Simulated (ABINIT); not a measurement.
# NaCl (Fm-3m): G0W0 in ABINIT against the wavefunction cutoff in GW

How does the gap of NaCl (Fm-3m) converge in the wavefunction cutoff in GW?

Calculated with ABINIT 10.8.3; PBE and many-body steps on it, plane waves.

The database entry behind the starting cell differs from later determinations by our own check (an axis about 0.4 % short against later determinations), so it need not match the best structure at ambient conditions.

## Step 1: Set-up

It takes space group Fm-3m (No. 225, cubic). Conventional cell: a = 5.620 Å, b = 5.620 Å, c = 5.620 Å, α = 90.00°, β = 90.00°, γ = 90.00°. Nearest to Na lie 6 Cl at 2.81 Å. Nearest to Cl lie 6 Na at 2.81 Å. Farther neighbours and most contacts between anions are not listed.

Structure file:

```cif
data_structure
_symmetry_space_group_name_H-M 'Fm-3m'
_symmetry_Int_Tables_number 225
_cell_length_a 5.6200
_cell_length_b 5.6200
_cell_length_c 5.6200
_cell_angle_alpha 90.000
_cell_angle_beta 90.000
_cell_angle_gamma 90.000
_cell_volume 177.50
loop_
_atom_site_label
_atom_site_type_symbol
_atom_site_symmetry_multiplicity
_atom_site_Wyckoff_symbol
_atom_site_fract_x
_atom_site_fract_y
_atom_site_fract_z
_atom_site_occupancy
Na1 Na 4 a 0.00000 0.00000 0.00000 1
Cl1 Cl 4 b 0.50000 0.00000 0.00000 1
```

The cell and positions come from the Crystallography Open Database and are kept as given unless a step says otherwise.

## Step 2: Screening, 4×4×4 mesh, 80 bands, screening to 163.3 eV

This step: ABINIT 10.8.3; RPA screening on PBE, plane waves, norm-conserving pseudopotentials.

The RPA dielectric matrix is built and inverted for each q.

Contents of run.abi:

```
acell 3*1.0 Angstrom
rprim 
  0.000000000000 2.810000000000 2.810000000000
  2.810000000000 0.000000000000 2.810000000000
  2.810000000000 2.810000000000 0.000000000000
ntypat 2
znucl 11 17
natom 2
typat 1 2
xred 
  0.000000000000 0.000000000000 0.000000000000
  0.500000000000 0.500000000000 0.500000000000
pp_dirpath "pseudos"
pseudos "Na.upf, Cl.upf"
ecut 38
ngkpt 4 4 4
nshiftk 1
shiftk 0 0 0
kptopt 1
chksymbreak 0
istwfk *1
occopt 1
irdwfk 1
optdriver 3
nband 80
ecuteps 6
inclvkb 2
awtr 1
symchi 1
ecutwfn 11.4
indata_prefix "in"
outdata_prefix "out"
tmpdata_prefix "tmp"
```

Run with:

```console
> OMP_NUM_THREADS=1 mpirun -n 4 abinit run.abi > log
```

What it wrote:

```text
.Version 10.8.3 of ABINIT. v10.8.2 released Aug 2026.

 Symmetries : space group Fm -3 m (#225); Bravais cF (face-center cubic)
[... echo of the input left out ...]
== DATASET  1 ==================================================================
-   mpi_nproc: 4, omp_nthreads: 1 (-1 if OMP is not activated)

--- !DatasetInfo
iteration_state: {dtset: 1, }
dimensions: {natom: 2, nkpt: 8, mband: 80, nsppol: 1, nspinor: 1, nspden: 1, mpw: 568, }
cutoff_energies: {ecut:  11.4, pawecutdg:  -1.0, }
electrons: {nelect:   1.60000000E+01, charge:   0.00000000E+00, occopt:   1.00000000E+00, tsmear:   1.00000000E-02, }

 SCREENING: Calculation of the susceptibility and dielectric matrices

 Based on a program developped by R.W. Godby, V. Olevano, G. Onida, and L. Reining.
 Incorporated in ABINIT by V. Olevano, G.-M. Rignanese, and M. Torrent.
.Using double precision arithmetic ; gwpc =  8

[... cell and pseudopotentials left out ...]
--------------------------------------------------------------------------------

 ==== K-mesh for the wavefunctions ====
 Number of points in the irreducible wedge :     8
[... list of points left out ...]
 Together with 48 symmetry operations and time-reversal symmetry
 yields    64 points in the full Brillouin Zone.

 ==== Q-mesh for the screening function ====
 Number of points in the irreducible wedge :     8
[... list of points left out ...]
 Together with 48 symmetry operations and time-reversal symmetry
 yields    64 points in the full Brillouin Zone.

 setmesh: FFT mesh size selected  =    20x   20x   20
          total number of points  =         8000

 vcoul_init : cutoff-mode = AUXILIARY_FUNCTION
 q-points for optical limit:   1
     1)      0.000010    0.000020    0.000030

- screening: taking advantage of time-reversal symmetry
- Maximum band index for partially occupied states nbvw = 8
- Remaining bands to be divided among processors   nbcw = 72
- Number of bands treated by each node ~18

 Number of electrons calculated from density =   15.6943; Expected =   16.0000
 average of density, n =  0.052408
 r_s =    1.6577
 omega_plasma =   22.0828 [eV]

 calculating chi0 at frequencies [eV] :
  1    0.000000E+00    0.000000E+00
  2    0.000000E+00    2.208279E+01

--------------------------------------------------------------------------------
  q-point number  1        q = ( 0.000000, 0.000000, 0.000000) [r.l.u.]
--------------------------------------------------------------------------------
[... chi0 elements left out ...]
 For q-point:  0.000010 0.000020 0.000030
  dielectric constant =   2.3974
  dielectric constant without local fields =   2.8199

  Average fulfillment of the sum rule on Im[epsilon] for q-point    1 :     55.74  [%]
[... wings left out ...]
  q-point number  2        q = ( 0.250000, 0.000000, 0.000000) [r.l.u.]
--------------------------------------------------------------------------------
[... chi0 elements left out ...]
  Average fulfillment of the sum rule on Im[epsilon] for q-point    2 :     70.52  [%]

 [... 6 further q-points ...]
```

Run time: 7.1 s. Hardware: 4 MPI ranks of Arm Neoverse V1, shared host; peak memory 0.36 GiB.

This step gave:

| Item | Value |
| --- | --- |
| ε∞ with local fields, on this mesh, along the program's q direction | 2.397 |
| the same without local fields | 2.820 |
| plasma frequency | 22.08 eV |
| plane waves in the screening matrix | 181 |

Local fields lower ε∞ by 15 %. On a Γ-centred mesh this coarse the value itself is usually too large, while a short band sum pulls it down.

## Step 3: 11.4 Ha

This step: G0W0 on PBE, plane waves, norm-conserving pseudopotentials.

run.abi: that of step 2 with these lines changed.

```diff
@@ -23,8 +23,15 @@
 irdwfk 1
-optdriver 3
+optdriver 4
 nband 80
+gwcalctyp 0
+ecutsigx 11.4
+symsigma 1
+nkptgw 1
+kptgw 
+  0.0000000000 0.0000000000 0.0000000000
+bdgw 
+  6 12
 ecuteps 6
-inclvkb 2
-awtr 1
-symchi 1
+irdscr 1
+ppmodel 1
 ecutwfn 11.4
```

What it wrote:

```text
.Version 10.8.3 of ABINIT. v10.8.2 released Aug 2026.

 Symmetries : space group Fm -3 m (#225); Bravais cF (face-center cubic)
[... echo of the input left out ...]
== DATASET  1 ==================================================================
-   mpi_nproc: 4, omp_nthreads: 1 (-1 if OMP is not activated)

--- !DatasetInfo
iteration_state: {dtset: 1, }
dimensions: {natom: 2, nkpt: 8, mband: 80, nsppol: 1, nspinor: 1, nspden: 1, mpw: 568, }
cutoff_energies: {ecut:  11.4, pawecutdg:  -1.0, }
electrons: {nelect:   1.60000000E+01, charge:   0.00000000E+00, occopt:   1.00000000E+00, tsmear:   1.00000000E-02, }

 SIGMA: Calculation of the GW corrections

 Based on a program developped by R.W. Godby, V. Olevano, G. Onida, and L. Reining.
 Incorporated in ABINIT by V. Olevano, G.-M. Rignanese, and M. Torrent.
.Using double precision arithmetic ; gwpc =  8

[... cell and pseudopotentials left out ...]
--------------------------------------------------------------------------------

 ==== K-mesh for the wavefunctions ====
 Number of points in the irreducible wedge :     8
[... list of points left out ...]
 Together with 48 symmetry operations and time-reversal symmetry
 yields    64 points in the full Brillouin Zone.

 ==== Q-mesh for screening function ====
 Number of points in the irreducible wedge :     8
[... list of points left out ...]
 Together with 48 symmetry operations and time-reversal symmetry
 yields    64 points in the full Brillouin Zone.

 vcoul_init : cutoff-mode = AUXILIARY_FUNCTION
 q-points for optical limit:   1
     1)      0.000010    0.000020    0.000030
 setmesh: FFT mesh size selected  =    24x   24x   24
          total number of points  =        13824

 Number of electrons calculated from density =   15.6943; Expected =   16.0000
 average of density, n =  0.052408
 r_s =    1.6577
 omega_plasma =   22.0828 [eV]

 === KS Band Gaps ===
  >>>> For spin  1
   Minimum direct gap =   5.1497 [eV], located at k-point      :   0.0000  0.0000  0.0000
   Fundamental gap    =   5.1497 [eV], Top of valence bands at :   0.0000  0.0000  0.0000
                                       Bottom of conduction at :   0.0000  0.0000  0.0000
 SIGMA fundamental parameters:
 PLASMON POLE MODEL  1
 number of plane-waves for SigmaX                  537
 number of plane-waves for SigmaC and W            181
 number of plane-waves for wavefunctions           537
 number of bands                                    80
 number of independent spin polarizations            1
 number of spinorial components                      1
 number of k-points in IBZ                           8
 number of q-points in IBZ                           8
 number of symmetry operations                      48
 number of k-points in BZ                           64
 number of q-points in BZ                           64
 number of frequencies for dSigma/dE                 9
 frequency step for dSigma/dE [eV]                0.25
 number of omega for Sigma on real axis              0
 max omega for Sigma on real axis  [eV]           0.00
 zcut for avoiding poles [eV]                     0.10

 EPSILON^-1 parameters (SCR file):
 dimension of the eps^-1 matrix on file            181
 dimension of the eps^-1 matrix used               181
 number of plane-waves for wavefunctions           537
 number of bands                                    80
 number of q-points in IBZ                           8
 number of frequencies                               2
 number of real frequencies                          1
 number of imag frequencies                          1

 matrix elements of self-energy operator (all in [eV])

 Perturbative Calculation

--- !SelfEnergy_ee
iteration_state: {dtset: 1, }
kpoint     : [   0.000,    0.000,    0.000, ]
spin       : 1
KS_gap     :    5.150
QP_gap     :    8.166
Delta_QP_KS:    3.016
data: !SigmaeeData |
     Band     E0 <VxcDFT>   SigX SigC(E0)      Z dSigC/dE  Sig(E)    E-E0       E
        6  -0.539 -14.463 -18.872   2.052   0.810  -0.235 -16.371  -1.908  -2.447
        7  -0.539 -14.463 -18.872   2.052   0.810  -0.235 -16.371  -1.908  -2.447
        8  -0.539 -14.463 -18.872   2.052   0.810  -0.235 -16.371  -1.908  -2.447
        9   4.611  -8.217  -3.957  -2.979   0.865  -0.156  -7.109   1.108   5.719
       10  10.523  -8.456  -3.598  -3.169   0.864  -0.158  -6.997   1.458  11.982
       11  10.523  -8.456  -3.598  -3.169   0.864  -0.158  -6.997   1.458  11.982
       12  10.523  -8.456  -3.598  -3.169   0.864  -0.158  -6.997   1.458  11.982

== END DATASET(S) ==============================================================
================================================================================

 -outvars: echo values of variables after computation  --------
           etotal      0.0000000000E+00
            nband          80
             nkpt           8
          spgroup         225
 [... the other variables as echoed above ...]

 Calculation completed.
```

Elapsed: 3.7 s, on 4 MPI ranks; peak memory 0.37 GiB.

This step gave:

* G0W0 gap on the points computed: 8.166 eV
* starting gap on the mesh: 5.150 eV
* k of the valence top: 0, 0, 0
* k of the conduction bottom: 0, 0, 0
* Z at the valence top: 0.81
* Z at the conduction bottom: 0.865
* least direct G0W0 gap on the computed points: 8.166 eV

## Step 4: Screening, 4×4×4 mesh, 80 bands, screening to 163.3 eV

This step: RPA screening on PBE, plane waves, norm-conserving pseudopotentials.

run.abi: that of step 3 with these lines changed.

```diff
@@ -23,16 +23,9 @@
 irdwfk 1
-optdriver 4
+optdriver 3
 nband 80
-gwcalctyp 0
-ecutsigx 11.4
-symsigma 1
-nkptgw 1
-kptgw 
-  0.0000000000 0.0000000000 0.0000000000
-bdgw 
-  6 12
 ecuteps 6
-irdscr 1
-ppmodel 1
-ecutwfn 11.4
+inclvkb 2
+awtr 1
+symchi 1
+ecutwfn 19
 indata_prefix "in"
```

What it wrote:

```text
.Version 10.8.3 of ABINIT. v10.8.2 released Aug 2026.

 Symmetries : space group Fm -3 m (#225); Bravais cF (face-center cubic)
[... echo of the input left out ...]
== DATASET  1 ==================================================================
-   mpi_nproc: 4, omp_nthreads: 1 (-1 if OMP is not activated)

--- !DatasetInfo
iteration_state: {dtset: 1, }
dimensions: {natom: 2, nkpt: 8, mband: 80, nsppol: 1, nspinor: 1, nspden: 1, mpw: 1243, }
cutoff_energies: {ecut:  19.0, pawecutdg:  -1.0, }
electrons: {nelect:   1.60000000E+01, charge:   0.00000000E+00, occopt:   1.00000000E+00, tsmear:   1.00000000E-02, }

 SCREENING: Calculation of the susceptibility and dielectric matrices

 Based on a program developped by R.W. Godby, V. Olevano, G. Onida, and L. Reining.
 Incorporated in ABINIT by V. Olevano, G.-M. Rignanese, and M. Torrent.
.Using double precision arithmetic ; gwpc =  8

[... cell and pseudopotentials left out ...]
--------------------------------------------------------------------------------

 ==== K-mesh for the wavefunctions ====
 Number of points in the irreducible wedge :     8
[... list of points left out ...]
 Together with 48 symmetry operations and time-reversal symmetry
 yields    64 points in the full Brillouin Zone.

 ==== Q-mesh for the screening function ====
 Number of points in the irreducible wedge :     8
[... list of points left out ...]
 Together with 48 symmetry operations and time-reversal symmetry
 yields    64 points in the full Brillouin Zone.

 setmesh: FFT mesh size selected  =    24x   24x   24
          total number of points  =        13824

 vcoul_init : cutoff-mode = AUXILIARY_FUNCTION
 q-points for optical limit:   1
     1)      0.000010    0.000020    0.000030

- screening: taking advantage of time-reversal symmetry
- Maximum band index for partially occupied states nbvw = 8
- Remaining bands to be divided among processors   nbcw = 72
- Number of bands treated by each node ~18

 Number of electrons calculated from density =   15.9693; Expected =   16.0000
 average of density, n =  0.053326
 r_s =    1.6481
 omega_plasma =   22.2754 [eV]

 calculating chi0 at frequencies [eV] :
  1    0.000000E+00    0.000000E+00
  2    0.000000E+00    2.227543E+01

--------------------------------------------------------------------------------
  q-point number  1        q = ( 0.000000, 0.000000, 0.000000) [r.l.u.]
--------------------------------------------------------------------------------
[... chi0 elements left out ...]
 For q-point:  0.000010 0.000020 0.000030
  dielectric constant =   2.3842
  dielectric constant without local fields =   2.7987

  Average fulfillment of the sum rule on Im[epsilon] for q-point    1 :     55.84  [%]
[... wings left out ...]
  q-point number  2        q = ( 0.250000, 0.000000, 0.000000) [r.l.u.]
--------------------------------------------------------------------------------
[... chi0 elements left out ...]
  Average fulfillment of the sum rule on Im[epsilon] for q-point    2 :     65.36  [%]

 [... 6 further q-points ...]
```

Elapsed: 11 s, on 4 MPI ranks; peak memory 0.46 GiB; 42 s of CPU time.

This step gave:

```yaml
eps_infinity_with_local_fields_on_this_mesh_along_the_program_s_q_direction: 2.384
the_same_without_local_fields: 2.799
plasma_frequency: 22.28 eV
plane_waves_in_the_screening_matrix: 181
```

## Step 5: 19 Ha

The self-energy is evaluated for the states that the input lists, and the levels follow from it, in one-shot runs by the linearised quasiparticle equation.

This step: G0W0 on PBE, plane waves, norm-conserving pseudopotentials.

run.abi: that of step 4 with these lines changed.

```diff
@@ -23,8 +23,15 @@
 irdwfk 1
-optdriver 3
+optdriver 4
 nband 80
+gwcalctyp 0
+ecutsigx 19
+symsigma 1
+nkptgw 1
+kptgw 
+  0.0000000000 0.0000000000 0.0000000000
+bdgw 
+  6 12
 ecuteps 6
-inclvkb 2
-awtr 1
-symchi 1
+irdscr 1
+ppmodel 1
 ecutwfn 19
```

What it wrote:

```text
.Version 10.8.3 of ABINIT. v10.8.2 released Aug 2026.

 Symmetries : space group Fm -3 m (#225); Bravais cF (face-center cubic)
[... echo of the input left out ...]
== DATASET  1 ==================================================================
-   mpi_nproc: 4, omp_nthreads: 1 (-1 if OMP is not activated)

--- !DatasetInfo
iteration_state: {dtset: 1, }
dimensions: {natom: 2, nkpt: 8, mband: 80, nsppol: 1, nspinor: 1, nspden: 1, mpw: 1243, }
cutoff_energies: {ecut:  19.0, pawecutdg:  -1.0, }
electrons: {nelect:   1.60000000E+01, charge:   0.00000000E+00, occopt:   1.00000000E+00, tsmear:   1.00000000E-02, }

 SIGMA: Calculation of the GW corrections

 Based on a program developped by R.W. Godby, V. Olevano, G. Onida, and L. Reining.
 Incorporated in ABINIT by V. Olevano, G.-M. Rignanese, and M. Torrent.
.Using double precision arithmetic ; gwpc =  8

[... cell and pseudopotentials left out ...]
--------------------------------------------------------------------------------

 ==== K-mesh for the wavefunctions ====
 Number of points in the irreducible wedge :     8
[... list of points left out ...]
 Together with 48 symmetry operations and time-reversal symmetry
 yields    64 points in the full Brillouin Zone.

 ==== Q-mesh for screening function ====
 Number of points in the irreducible wedge :     8
[... list of points left out ...]
 Together with 48 symmetry operations and time-reversal symmetry
 yields    64 points in the full Brillouin Zone.

 vcoul_init : cutoff-mode = AUXILIARY_FUNCTION
 q-points for optical limit:   1
     1)      0.000010    0.000020    0.000030
 setmesh: FFT mesh size selected  =    30x   30x   30
          total number of points  =        27000

 Number of electrons calculated from density =   15.9693; Expected =   16.0000
[...]
number of q-points in BZ                           64
 number of frequencies for dSigma/dE                 9
 frequency step for dSigma/dE [eV]                0.25
 number of omega for Sigma on real axis              0
 max omega for Sigma on real axis  [eV]           0.00
 zcut for avoiding poles [eV]                     0.10

 EPSILON^-1 parameters (SCR file):
 dimension of the eps^-1 matrix on file            181
 dimension of the eps^-1 matrix used               181
 number of plane-waves for wavefunctions          1243
 number of bands                                    80
 number of q-points in IBZ                           8
 number of frequencies                               2
 number of real frequencies                          1
 number of imag frequencies                          1

 matrix elements of self-energy operator (all in [eV])

 Perturbative Calculation

--- !SelfEnergy_ee
iteration_state: {dtset: 1, }
kpoint     : [   0.000,    0.000,    0.000, ]
spin       : 1
KS_gap     :    5.150
QP_gap     :    8.022
Delta_QP_KS:    2.873
data: !SigmaeeData |
     Band     E0 <VxcDFT>   SigX SigC(E0)      Z dSigC/dE  Sig(E)    E-E0       E
        6  -0.539 -14.489 -18.919   2.043   0.812  -0.231 -16.428  -1.939  -2.478
        7  -0.539 -14.489 -18.919   2.043   0.812  -0.231 -16.428  -1.939  -2.478
        8  -0.539 -14.489 -18.919   2.043   0.812  -0.231 -16.428  -1.939  -2.478
        9   4.611  -8.187  -4.128  -2.979   0.865  -0.157  -7.253   0.933   5.544
       10  10.523  -8.398  -3.599  -3.178   0.859  -0.164  -7.005   1.393  11.917
       11  10.523  -8.398  -3.599  -3.178   0.859  -0.164  -7.005   1.393  11.917
       12  10.523  -8.398  -3.599  -3.178   0.859  -0.164  -7.005   1.393  11.917

== END DATASET(S) ==============================================================
================================================================================

 -outvars: echo values of variables after computation  --------
           etotal      0.0000000000E+00
            nband          80
             nkpt           8
          spgroup         225
 [... the other variables as echoed above ...]

 Calculation completed.
```

It took 3.9 s on 4 MPI ranks; peak memory 0.43 GiB; 15 s of CPU time.

This step gave:

| Item | Value |
| --- | --- |
| G0W0 gap on the points computed | 8.022 eV |
| starting gap on the mesh | 5.150 eV |
| k of the valence top | 0, 0, 0 |
| k of the conduction bottom | 0, 0, 0 |
| Z at the valence top | 0.812 |
| Z at the conduction bottom | 0.865 |
| least direct G0W0 gap on the computed points | 8.022 eV |

The gap on the mesh goes from 5.15 eV to 8.02 eV, a correction of +2.87 eV.

[end of part 1 of 2]

[Paths, hosts, dates, memory and timing lines, banners, echoed tables and standing remarks are left out of the program output.]

[Logs are printed without paths, hosts, clocks, repeated set-up lines and the standing remarks that a program may print on its own settings, such as how far it seeks lower states.]

[Runs of the session that timed out or met a known fault of the program may be left out.]

[Hosts, paths, dates, database ids (printed as entryN), source tags and the programs' standing remarks are cut or masked in the printed files.]

[G0W0 gaps are taken among the corrected bands and points alone; a level outside them can change the order at an edge.]

[Where the unnamed code stands beside ABINIT at settings called matched, ABINIT's density can come from a denser mesh and the files from another edition; pairs whose starting gaps differed by over 0.03 eV were left out, so agreement reads better than it is.]
